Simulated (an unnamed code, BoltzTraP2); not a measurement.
**Carriers in HfO2**

How do electrons and holes move in HfO2? Find the band edges, their curvature and the transport coefficients against doping.

Method: DFT PBEsol, scalar-relativistic, plane waves, PAW, in the unnamed code.

**1. Starting point**

Symmetry: P2_1/c, No. 14, monoclinic system. The conventional cell has a = 5.118 Å, b = 5.186 Å, c = 5.284 Å, α = 90.00°, β = 99.35°, γ = 90.00°. Nearest to Hf lie 7 O at 2.03 to 2.25 Å. Nearest to O lie 4 Hf at 2.14 to 2.25 Å. O has 3 Hf at 2.03 to 2.12 Å nearest. Farther neighbours and most contacts between anions are not listed.

**2. A first look on a coarse mesh**

A cheap first run: it tells metal from semiconductor and sets the mesh and the occupations of what follows.

input.yaml

```yaml
crystal:
  lattice:
    - [5.118, 0.0, 0.0]
    - [0.0, 5.1857, 0.0]
    - [-0.858663, 0.0, 5.213867]
  atoms:
    - { symbol: Hf, position: [0.2755, 0.0397, 0.208] }
    - { symbol: Hf, position: [0.7245, 0.5397, 0.292] }
    - { symbol: Hf, position: [0.7245, 0.9603, 0.792] }
    - { symbol: Hf, position: [0.2755, 0.4603, 0.708] }
    - { symbol: O, position: [0.4487, 0.7581, 0.4801] }
    - { symbol: O, position: [0.5513, 0.2581, 0.0199] }
    - { symbol: O, position: [0.5513, 0.2419, 0.5199] }
    - { symbol: O, position: [0.4487, 0.7419, 0.9801] }
    - { symbol: O, position: [0.0742, 0.3316, 0.3467] }
    - { symbol: O, position: [0.9258, 0.8316, 0.1533] }
    - { symbol: O, position: [0.9258, 0.6684, 0.6533] }
    - { symbol: O, position: [0.0742, 0.1684, 0.8467] }
kpoints:
  mp_grid: { grid: [4, 4, 4] }
hamiltonian:
  xc: pbesol
scf:
  occupations: { method: gaussian, width: 0.05 }
output:
  forces: true
  stress: true
  eigenvalues: true
```

On the command line:

```sh
dft run input.yaml --threads 4 --pin off --max-ram 16384MiB --backend cpu --events-out ev --progress --plain --runs-dir out
```

Numbers of over 12 decimals in the logs are rounded to 6 here.

Output:

```text
Engine: dft, aarch64-unknown-linux-gnu
Pseudopotentials: kind: paw
Pseudopotential: Hf, paw, valence charge 26, recommended cutoff 420 eV (normal), Hf.paw
Pseudopotential: O, paw, valence charge 6, recommended cutoff 420 eV (normal), O.paw
Functional definition: PBEsol
  exchange = pbesol_x
  correlation = pbesol_c
Crystal: 12 atoms, lattice volume = 138.378 Å³
Basis set: ecut = 420 eV, 2699 PW (Γ), exchange–correlation on 72×72×72 points (8 copies of the dense FFT grid, shifted against one another)
Bands: 92, of which v1, the nominal top of the filled ones, is band 76 counted from 1 (75 counted from 0)
Symmetry: 4 space group operations
Space group: P21/c (ITA 14), of the structure as read, at distance tolerance 5.2e-5 Å
k-points: 30 of 64
Non-local potential: Hf, projectors of the file, l = 0: 3, l = 1: 2, l = 2: 2, l = 3: 3
Non-local potential: O, projectors of the file, l = 0: 2, l = 1: 2, l = 2: 1
PAW form: soft (Blöchl's): semilocal exchange-correlation on the pseudo side does not see the compensation charge
PAW frozen core: Hf, regenerated for the run's functional, and the local potential with it (the file was generated under x = pbe(κ = 0.804, μ = 0.219515), c = pbe(β = 0.066725))
PAW frozen core: O, regenerated for the run's functional, and the local potential with it (the file was generated under x = pbe(κ = 0.804, μ = 0.219515), c = pbe(β = 0.066725))
PAW one-centre angular grid: Hf, 590 points (default); XC on 64 Gauss nodes
PAW one-centre angular grid: O, 110 points (default); XC on 64 Gauss nodes
Initial density: superposition of atomic densities (neutral atoms: chi_scale 0, normalization atom), corrected by the library's trained network
Initial wavefunctions: pseudopotential atomic-orbital guess
Functional: x = pbesol(κ = 0.804, μ = 0.123457), c = pbesol(β = 0.046)
SCF iter   1: F=—  HF=-66901.211936 eV  |F-HF|=—  |Δ(HF+E_count)|=         —  Δρ=1.86e-2  dr2=3.90e-1  ethr=1.77e-3  ⟨swp⟩=5.5  Hψ=8663  notcnv=0  defer=64
preconditioner: auto → Resta (q_TF=auto, 2.771 Å⁻¹)  ε∞=5.4  [insulator: Δε(μ)=3.841 eV  Ē_g=18.056 eV  σ=0.050 eV  W_gap=1.00  n_scr=52 (ndim 8)  ℏωp=37.9 eV  f_vac=0.076  D(μ)=0.00/eV (n_scr^D=0)  ε∞_Penn≈5.4]
SCF iter   2: F=—  HF=-66901.113971 eV  |F-HF|=—  |Δ(HF+E_count)|=   9.80e-2  Δρ=3.02e-3  dr2=4.76e-3  ethr=2.56e-4  ⟨swp⟩=2.0  Hψ=4982  notcnv=0  defer=301
SCF iter   3: F=—  HF=-66901.114066 eV  |F-HF|=—  |Δ(HF+E_count)|=   9.47e-5  Δρ=1.52e-3  dr2=1.61e-3  ethr=3.13e-6  ⟨swp⟩=2.0  Hψ=4180  notcnv=0  defer=181
automatic band count: iteration 3 solves 88 bands in place of 92: the levels show a gap, and the empty bands left out lie too high to hold charge; the band table lists the bands solved (type scf.n_extra_bands for more)
SCF iter   4: F=—  HF=-66901.114557 eV  |F-HF|=—  |Δ(HF+E_count)|=   4.91e-4  Δρ=6.25e-4  dr2=3.71e-4  ethr=1.06e-6  ⟨swp⟩=2.9  Hψ=5394  notcnv=0  defer=181
SCF iter   5: F=—  HF=-66901.114429 eV  |F-HF|=—  |Δ(HF+E_count)|=   1.28e-4  Δρ=1.45e-4  dr2=2.65e-5  ethr=2.44e-7  ⟨swp⟩=2.8  Hψ=5722  notcnv=0  defer=181
SCF iter   6: F=—  HF=-66901.114427 eV  |F-HF|=—  |Δ(HF+E_count)|=   1.76e-6  Δρ=2.74e-5  dr2=1.25e-6  ethr=1.74e-8  ⟨swp⟩=2.0  Hψ=4739  notcnv=0  defer=181
SCF iter   7: F=—  HF=-66901.114428 eV  |F-HF|=—  |Δ(HF+E_count)|=   6.28e-7  Δρ=1.48e-5  dr2=2.68e-7  ethr=6.58e-11  ⟨swp⟩=10.1  Hψ=13416  notcnv=0
SCF iter   8: F=-66901.114428 eV  HF=-66901.114428 eV  |F-HF|=4.21e-8  |Δ(HF+E_count)|=   1.81e-8  Δρ=7.48e-6  dr2=7.35e-8  ethr=6.58e-11  ⟨swp⟩=4.2  Hψ=9100  notcnv=0
SCF 1 converged in 8 iterations: F = -66901.114428 eV  dr2 = 7.35e-8
  greatest PAW one-centre occupation: 0.999 electrons in one spin orbital (limit 2), on the Hf atom at site 3 (counted from 0), in its partial waves of l = 3
SCF converged after 8 iterations
Free energy (F): -66901.114428 eV
Harris-Foulkes:  -66901.114428 eV  (|F-HF|=4.21e-8)
Internal energy: -66901.114428 eV  (E = F + TS)
E sigma→0 (E₀):  -66901.114428 eV
Fermi energy:    15.989269 eV
--- Per-component energies (eV) ---
  E_band       = -6.256477
  E_kinetic    = 3084.803774
  E_local      = -24609.839004  (includes V_loc(G=0)·N_el)
  E_nonlocal   = -4562.276285
  E_hartree    = 11246.372221
  E_xc         = -1773.358582
  E_vxc        = -1811.786300  (∫ρ·V_xc dr)
  E_paw        = -28446.760959  (= ΣΔE_a)
  E_vpaw       = 5400.072369  (= ΣTr[D̂ρ^β])
  E_aug_tail   = 0.019787  (compensation charges beyond the density's cutoff)
  E_ewald      = -21845.362049
  E_core_change = 5.286670  (= ΣΔE_core)
  E_smearing   = -0.000000  (= −TS)
  E_closure    = -0.000000  (closes the sum)
  Σ components = -66901.114428   (vs F -66901.114428, Δ=0.00e0)
--- Forces (eV/Å), atoms counted from 1 ---
  atom   1  Hf     0.19652007     0.05340040     0.05070510
  atom   2  Hf    -0.19652007     0.05340040    -0.05070510
  atom   3  Hf    -0.19652007    -0.05340040    -0.05070510
  atom   4  Hf     0.19652007    -0.05340040     0.05070510
  atom   5  O     -0.07371561    -0.03434005    -0.07605602
  atom   6  O      0.07371561    -0.03434005     0.07605602
  atom   7  O      0.07371561     0.03434005     0.07605602
  atom   8  O     -0.07371561     0.03434005    -0.07605602
  atom   9  O     -0.39210796     0.19272416    -0.09585494
  atom  10  O      0.39210796     0.19272416     0.09585494
  atom  11  O      0.39210796    -0.19272416     0.09585494
  atom  12  O     -0.39210796    -0.19272416    -0.09585494
  max |Σ_I F_I| component: 8.33e-17 eV/Å
--- Stress (GPa, compression-positive) ---
       -1.643722       0.000000       0.030508
        0.000000      -2.232141       0.000000
        0.030508       0.000000      -0.972849
  P = ⅓ Tr σ = -1.6162 GPa (-16.162 kbar)
--- Band table (eV; the first three rows and the last of 30) ---
  k-point 0: bands = [... 72 lower, 13.4692, 13.4872, 13.8274, 13.9667, 18.4401, 19.0264, 19.2058, 19.4238, ... 8 higher]
  k-point 1: bands = [... 72 lower, 13.1834, 13.4119, 13.6460, 13.7523, 18.5382, 18.8982, 19.0268, 19.4642, ... 8 higher]
  k-point 2: bands = [... 72 lower, 13.1772, 13.1772, 13.4930, 13.4930, 18.7080, 18.7080, 19.1536, 19.1536, ... 8 higher]
  k-point 29: bands = [... 72 lower, 12.9512, 12.9512, 13.2456, 13.2456, 18.5064, 18.5064, 19.2125, 19.2125, ... 8 higher]
```

Wall time 7 s (4 threads of Arm Neoverse V2, shared host); peak memory 0.72 GiB.

In the SCF lines HF is the Harris–Foulkes energy and dr2 the Hartree energy of the density residual, in eV; the loop may stop once dr2 is under the threshold and the program's other checks hold. Hψ counts applications of the Hamiltonian.

A gap read on the k-mesh alone can miss the band edges.

This step gave:

- free energy: -66901.1144 eV
- pressure: -1.616 GPa
- energy per atom: -5575.0929 eV
- volume per atom: 11.53 Å³/atom
- VBM k: 0, 0, 0
- CBM k: -0.5, 0, 0
- gap on the ground-state mesh: 4.045 eV
- direct gap on the ground-state mesh: 4.141 eV

Force by atom:

| atom | x (eV/Å) | y (eV/Å) | z (eV/Å) | size |
| --- | --- | --- | --- | --- |
| Hf1 | 0.197 | 0.053 | 0.051 | 0.210 |
| Hf2 | -0.197 | 0.053 | -0.051 | 0.210 |
| Hf3 | -0.197 | -0.053 | -0.051 | 0.210 |
| Hf4 | 0.197 | -0.053 | 0.051 | 0.210 |
| O5 | -0.074 | -0.034 | -0.076 | 0.111 |
| O6 | 0.074 | -0.034 | 0.076 | 0.111 |
| O7 | 0.074 | 0.034 | 0.076 | 0.111 |
| O8 | -0.074 | 0.034 | -0.076 | 0.111 |
| O9 | -0.392 | 0.193 | -0.096 | 0.447 |
| O10 | 0.392 | 0.193 | 0.096 | 0.447 |
| O11 | 0.392 | -0.193 | 0.096 | 0.447 |
| O12 | -0.392 | -0.193 | -0.096 | 0.447 |

The cell starts stretched (-1.6 GPa), and the mesh shows a gap of 4.05 eV.

**3. The cell as tabulated**

The cell keeps its given size, so that the results do not carry the functional's error in volume. The ions relax in it.

input.yaml: that of step 2 with these lines changed.

```diff
@@ -19,3 +19,3 @@
 kpoints:
-  mp_grid: { grid: [4, 4, 4] }
+  mp_grid: { grid: [6, 6, 6] }
 hamiltonian:
@@ -23,3 +23,3 @@
 scf:
-  occupations: { method: gaussian, width: 0.05 }
+  occupations: { method: gaussian, width: 0.02 }
 output:
@@ -28 +28,10 @@
   eigenvalues: true
+  populations: true
+  write_density: true
+  write_potential: true
+  elf: true
+  volumetric_format: npy
+relax:
+  adjacent_minimum: "off"
+  f_tol: 0.001
+  max_steps: 60
```

Output:

```text
[...]
Crystal: 12 atoms, lattice volume = 138.378 Å³
Basis set: ecut = 420 eV, 2699 PW (Γ), exchange–correlation on 72×72×72 points (8 copies of the dense FFT grid, shifted against one another)
Bands: 92, of which v1, the nominal top of the filled ones, is band 76 counted from 1 (75 counted from 0)
Symmetry: 4 space group operations
[...]
k-points: 80 of 216
[...]
SCF iter   1: F=—  HF=-66901.211657 eV  |F-HF|=—  |Δ(HF+E_count)|=         —  Δρ=1.86e-2  dr2=3.90e-1  ethr=1.77e-3  ⟨swp⟩=6.0  Hψ=22804  notcnv=0  defer=354
[...]
SCF iter   8: F=-66901.114108 eV  HF=-66901.114108 eV  |F-HF|=5.36e-8  |Δ(HF+E_count)|=   3.44e-8  Δρ=7.95e-6  dr2=8.01e-8  ethr=6.58e-11  ⟨swp⟩=8.0  Hψ=46314  notcnv=0
SCF 1 converged in 8 iterations: F = -66901.114108 eV  dr2 = 8.01e-8
[...]
relax step   1: F+E_penalty+E_count = -66901.11410817 eV  Δ(F+E_penalty+E_count) = +0.000e0 eV  max|allowed force component| = 3.921e-1 eV/Å  Δτ_max = 0.0000 Å  (8 SCF iters, dr2 threshold 1.00e-7 eV, accepted)
[...]
iter 1 solved again at ethr=2.55e-5 eV; its pass at ethr=3.10e-3 eV (dr2=3.88e-2 eV) is discarded
[...]
SCF iter   6: F=-66901.126426 eV  HF=-66901.126426 eV  |F-HF|=1.53e-7  |Δ(HF+E_count)|=   3.36e-6  Δρ=2.78e-5  dr2=1.21e-6  ethr=3.34e-9  ⟨swp⟩=11.0  Hψ=68458  notcnv=0
SCF 2 converged in 6 iterations: F = -66901.126426 eV  dr2 = 1.21e-6
relax step   2: F+E_penalty+E_count = -66901.12642582 eV  Δ(F+E_penalty+E_count) = -1.232e-2 eV  max|allowed force component| = 2.249e-1 eV/Å  Δτ_max = 0.0305 Å  (6 SCF iters, dr2 threshold 9.61e-6 eV, accepted)
SCF iter   1: F=—  HF=-66901.142912 eV  |F-HF|=—  |Δ(HF+E_count)|=         —  Δρ=3.17e-3  dr2=7.16e-3  ethr=5.01e-5  ⟨swp⟩=3.0  Hψ=14853  notcnv=0  defer=785
[...]
SCF iter   5: F=-66901.140765 eV  HF=-66901.140766 eV  |F-HF|=1.52e-6  |Δ(HF+E_count)|=   1.02e-6  Δρ=3.06e-5  dr2=8.34e-7  ethr=2.08e-9  ⟨swp⟩=15.8  Hψ=73385  notcnv=0
SCF 3 converged in 5 iterations: F = -66901.140765 eV  dr2 = 8.34e-7
[...]
relax step   3: F+E_penalty+E_count = -66901.14076452 eV  Δ(F+E_penalty+E_count) = -1.434e-2 eV  max|allowed force component| = 6.251e-2 eV/Å  Δτ_max = 0.0157 Å  (5 SCF iters, dr2 threshold 3.16e-6 eV, accepted)
[...]
relax step   4: F+E_penalty+E_count = -66901.14196128 eV  Δ(F+E_penalty+E_count) = -1.197e-3 eV  max|allowed force component| = 2.934e-2 eV/Å  Δτ_max = 0.0043 Å  (5 SCF iters, dr2 threshold 3.02e-7 eV, accepted)
[...]
relax step   5: F+E_penalty+E_count = -66901.14259024 eV  Δ(F+E_penalty+E_count) = -6.290e-4 eV  max|allowed force component| = 2.193e-3 eV/Å  Δτ_max = 0.0072 Å  (5 SCF iters, dr2 threshold 6.65e-8 eV, accepted)
SCF iter   1: F=—  HF=-66901.142633 eV  |F-HF|=—  |Δ(HF+E_count)|=         —  Δρ=3.55e-5  dr2=8.24e-7  ethr=5.39e-9  ⟨swp⟩=2.0  Hψ=13920  notcnv=0
[...]
SCF iter   5: F=-66901.142593 eV  HF=-66901.142593 eV  |F-HF|=8.73e-11  |Δ(HF+E_count)|=  3.35e-10  Δρ=5.66e-7  dr2=4.08e-10  ethr=1.00e-12  ⟨swp⟩=9.0  Hψ=44561  notcnv=0
SCF 6 converged in 5 iterations: F = -66901.142593 eV  dr2 = 4.08e-10
relax step   6: F+E_penalty+E_count = -66901.14259252 eV  Δ(F+E_penalty+E_count) = -2.277e-6 eV  max|allowed force component| = 3.169e-4 eV/Å  Δτ_max = 0.0003 Å  (5 SCF iters, accepted)
SCF converged after 5 iterations
Free energy (F): -66901.142593 eV
[...]
Internal energy: -66901.142593 eV  (E = F + TS)
E sigma→0 (E₀):  -66901.142593 eV
Fermi energy:    15.991533 eV
[...]
--- Forces (eV/Å), atoms counted from 1 ---
  atom   1  Hf    -0.00010782     0.00022428    -0.00024431
  atom   2  Hf     0.00010782     0.00022428     0.00024431
  atom   3  Hf     0.00010782    -0.00022428     0.00024431
  atom   4  Hf    -0.00010782    -0.00022428    -0.00024431
  atom   5  O     -0.00003743    -0.00031694    -0.00001586
  atom   6  O      0.00003743    -0.00031694     0.00001586
  atom   7  O      0.00003743     0.00031694     0.00001586
  atom   8  O     -0.00003743     0.00031694    -0.00001586
  atom   9  O      0.00018589    -0.00020471    -0.00020444
  atom  10  O     -0.00018589    -0.00020471     0.00020444
  atom  11  O     -0.00018589     0.00020471     0.00020444
  atom  12  O      0.00018589     0.00020471    -0.00020444
  max |Σ_I F_I| component: 0.00e0 eV/Å
--- Stress (GPa, compression-positive) ---
       -2.245675       0.000000      -0.679594
        0.000000      -1.915517       0.000000
       -0.679594       0.000000      -1.621037
  P = ⅓ Tr σ = -1.9274 GPa (-19.274 kbar)
--- Band table (eV; the first three rows and the last of 80) ---
  k-point 0: bands = [... 72 lower, 13.4602, 13.4836, 13.7979, 14.0037, 18.4322, 19.0206, 19.1369, 19.4757, ... 12 higher]
  k-point 1: bands = [... 72 lower, 13.2603, 13.4481, 13.6952, 13.9113, 18.4816, 18.9579, 19.0189, 19.5778, ... 12 higher]
  k-point 2: bands = [... 72 lower, 13.2304, 13.3943, 13.4726, 13.6672, 18.5773, 18.8000, 19.0631, 19.3588, ... 12 higher]
  k-point 79: bands = [... 72 lower, 12.9245, 12.9245, 13.2609, 13.2609, 18.4923, 18.4923, 19.1961, 19.1961, ... 12 higher]
--- Relaxed structure (6 steps of the walk, 6 accepted, 0 SCFs on fresh bases) ---
  F+E_penalty+E_count = -66901.14259252 eV   max|allowed force component| = 3.169e-4 eV/Å
  atoms:
    - { symbol: Hf, position: [0.276531, 0.042799, 0.208313] }
    - { symbol: Hf, position: [0.723469, 0.542799, 0.291687] }
    - { symbol: Hf, position: [0.723469, 0.957201, 0.791687] }
    - { symbol: Hf, position: [0.276531, 0.457201, 0.708313] }
    - { symbol: O, position: [0.448488, 0.757947, 0.478946] }
    - { symbol: O, position: [0.551512, 0.257947, 0.021054] }
    - { symbol: O, position: [0.551512, 0.242053, 0.521054] }
    - { symbol: O, position: [0.448488, 0.742053, 0.978946] }
    - { symbol: O, position: [0.070021, 0.334528, 0.343741] }
    - { symbol: O, position: [0.929979, 0.834528, 0.156259] }
    - { symbol: O, position: [0.929979, 0.665472, 0.656259] }
    - { symbol: O, position: [0.070021, 0.165472, 0.843741] }
--- Löwdin populations: 12 sites ---
  site symbol       q [e]
     0     Hf     24.6193
     1     Hf     24.6193
     2     Hf     24.6193
     3     Hf     24.6193
     4      O      6.6624
     5      O      6.6624
     6      O      6.6624
     7      O      6.6624
     8      O      6.6209
     9      O      6.6209
    10      O      6.6209
    11      O      6.6209
  spilling = 0.002563 (of n_electrons = 152.000000)
```

Elapsed: 2.1 min, on 4 threads; peak memory 1.1 GiB.

Step by step:

| step | energy less that of the first step (eV) | largest force component (eV/Å) |
| --- | --- | --- |
| 1 | 0.0000 | 0.3921 |
| 2 | -0.0123 | 0.2249 |
| 3 | -0.0267 | 0.0625 |
| 4 | -0.0279 | 0.0293 |
| 5 | -0.0285 | 0.0022 |
| 6 | -0.0285 | 0.0003 |

The run keeps the 4 symmetry operations that it works with, so distortions that break them were not tested.

The atoms that moved most (Å):

| atom | dx | dy | dz | length |
| --- | --- | --- | --- | --- |
| O12 | -0.019 | -0.015 | -0.015 | 0.029 |
| O11 | 0.019 | -0.015 | 0.015 | 0.029 |
| O9 | -0.019 | 0.015 | -0.015 | 0.029 |
| O10 | 0.019 | 0.015 | 0.015 | 0.029 |
| Hf4 | 0.005 | -0.016 | 0.002 | 0.017 |
| Hf2 | -0.005 | 0.016 | -0.002 | 0.017 |
| Hf3 | -0.005 | -0.016 | -0.002 | 0.017 |
| Hf1 | 0.005 | 0.016 | 0.002 | 0.017 |

This step gave:

```
free energy                         : -66901.1426 eV
pressure                            : -1.927 GPa
energy per atom                     : -5575.0952 eV
gap on the ground-state mesh        : 3.976 eV
direct gap on the ground-state mesh : 4.071 eV
```

Valence density in the ac plane at fractional y = 0.242, with atoms of O within 0.2 Å of it. It is the smooth field of the valence electrons, not physical close to the nuclei.

Ten even steps from '_' (0.1 e/Å³) to '@' (6.3 e/Å³), each cell a mean:
```
..::..______::**==..________
==++--________....________..
==++::____________________..
......______________________
______________......________
____________::****::________
____________--@@@@--________
......______::**++..________
--==::________....__________
----::____________________..
......______________________
______________....__________
____________::++**::________
____________--@@@@--________
```
Columns run along a (5.1 Å), rows up along c (5.3 Å). Atoms in or near the plane, at fractional coordinates: O at (0.55, 0.02), O at (0.55, 0.52).

Electrostatic potential energy in the ac plane at fractional y = 0.242, with atoms of O within 0.2 Å of it. With pseudopotentials it is smooth inside the atoms' cores, unlike the true potential.

Values in eV, 14 rows by 14 columns, each cell a mean:
```
 10   2  10  16  16  15  -2 -21 -16   7  17  18  19  19
-12 -19  -5  13  14  15  14  10  13  16  17  17  18  13
-13 -17  -1  11  10  12  15  16  17  16  16  17  18  11
  8   6  10   8   7  10  14  16  17  16  16  17  18  17
 18  16  12   8   8  11  14   9   6  13  17  18  19  19
 19  17  14  12  12  14   3 -19 -21  -3  17  19  19  20
 19  18  16  15  15  14 -10 -26 -25  -8  17  19  19  20
 13   7  12  16  16  15  -3 -20 -15   7  18  19  19  19
 -5 -13   1  13  13  14  13   8  12  17  17  18  19  16
 -6 -11   3   9   8  10  14  16  17  17  17  18  18  15
 11   9   9   5   3   7  13  16  17  17  17  18  19  18
 18  15  10   5   5   9  13  10   7  14  18  19  19  19
 19  16  13  10  10  12   4 -20 -21  -3  17  19  20  20
 19  17  16  15  15  14 -10 -26 -25  -8  16  19  19  20
```
Columns run along a (5.1 Å; values clipped at the 3rd and 97th percentile), rows up along c (5.3 Å). Atoms in or near the plane, at fractional coordinates: O at (0.55, 0.02), O at (0.55, 0.52).

ELF in the ac plane at fractional y = 0.242, with atoms of O within 0.2 Å of it. It is the smooth field of the valence electrons, not physical close to the nuclei.

Ten even steps from '0' (0.03) to '9' (0.81), each cell a mean:
```
99941599995017
99951279841049
99940012100059
99520012320038
43100158984003
00000498897100
45411695697101
99841598995016
99940278851049
99830012200049
98411002321027
43111148984002
00000399897100
45411695697101
```
Columns run along a (5.1 Å), rows up along c (5.3 Å). Atoms in or near the plane, at fractional coordinates: O at (0.55, 0.02), O at (0.55, 0.52).

(Continued in part 2 of 3.)

[Launcher and loader lines and one remark on files are left out of these logs.]

[Logs are printed without paths, hosts, clocks, repeated set-up lines and the standing remarks that a program may print on its own settings, such as how far it seeks lower states.]

[Hosts, paths, dates, database ids (printed as entryN), source tags and the programs' standing remarks are cut or masked in the printed files.]
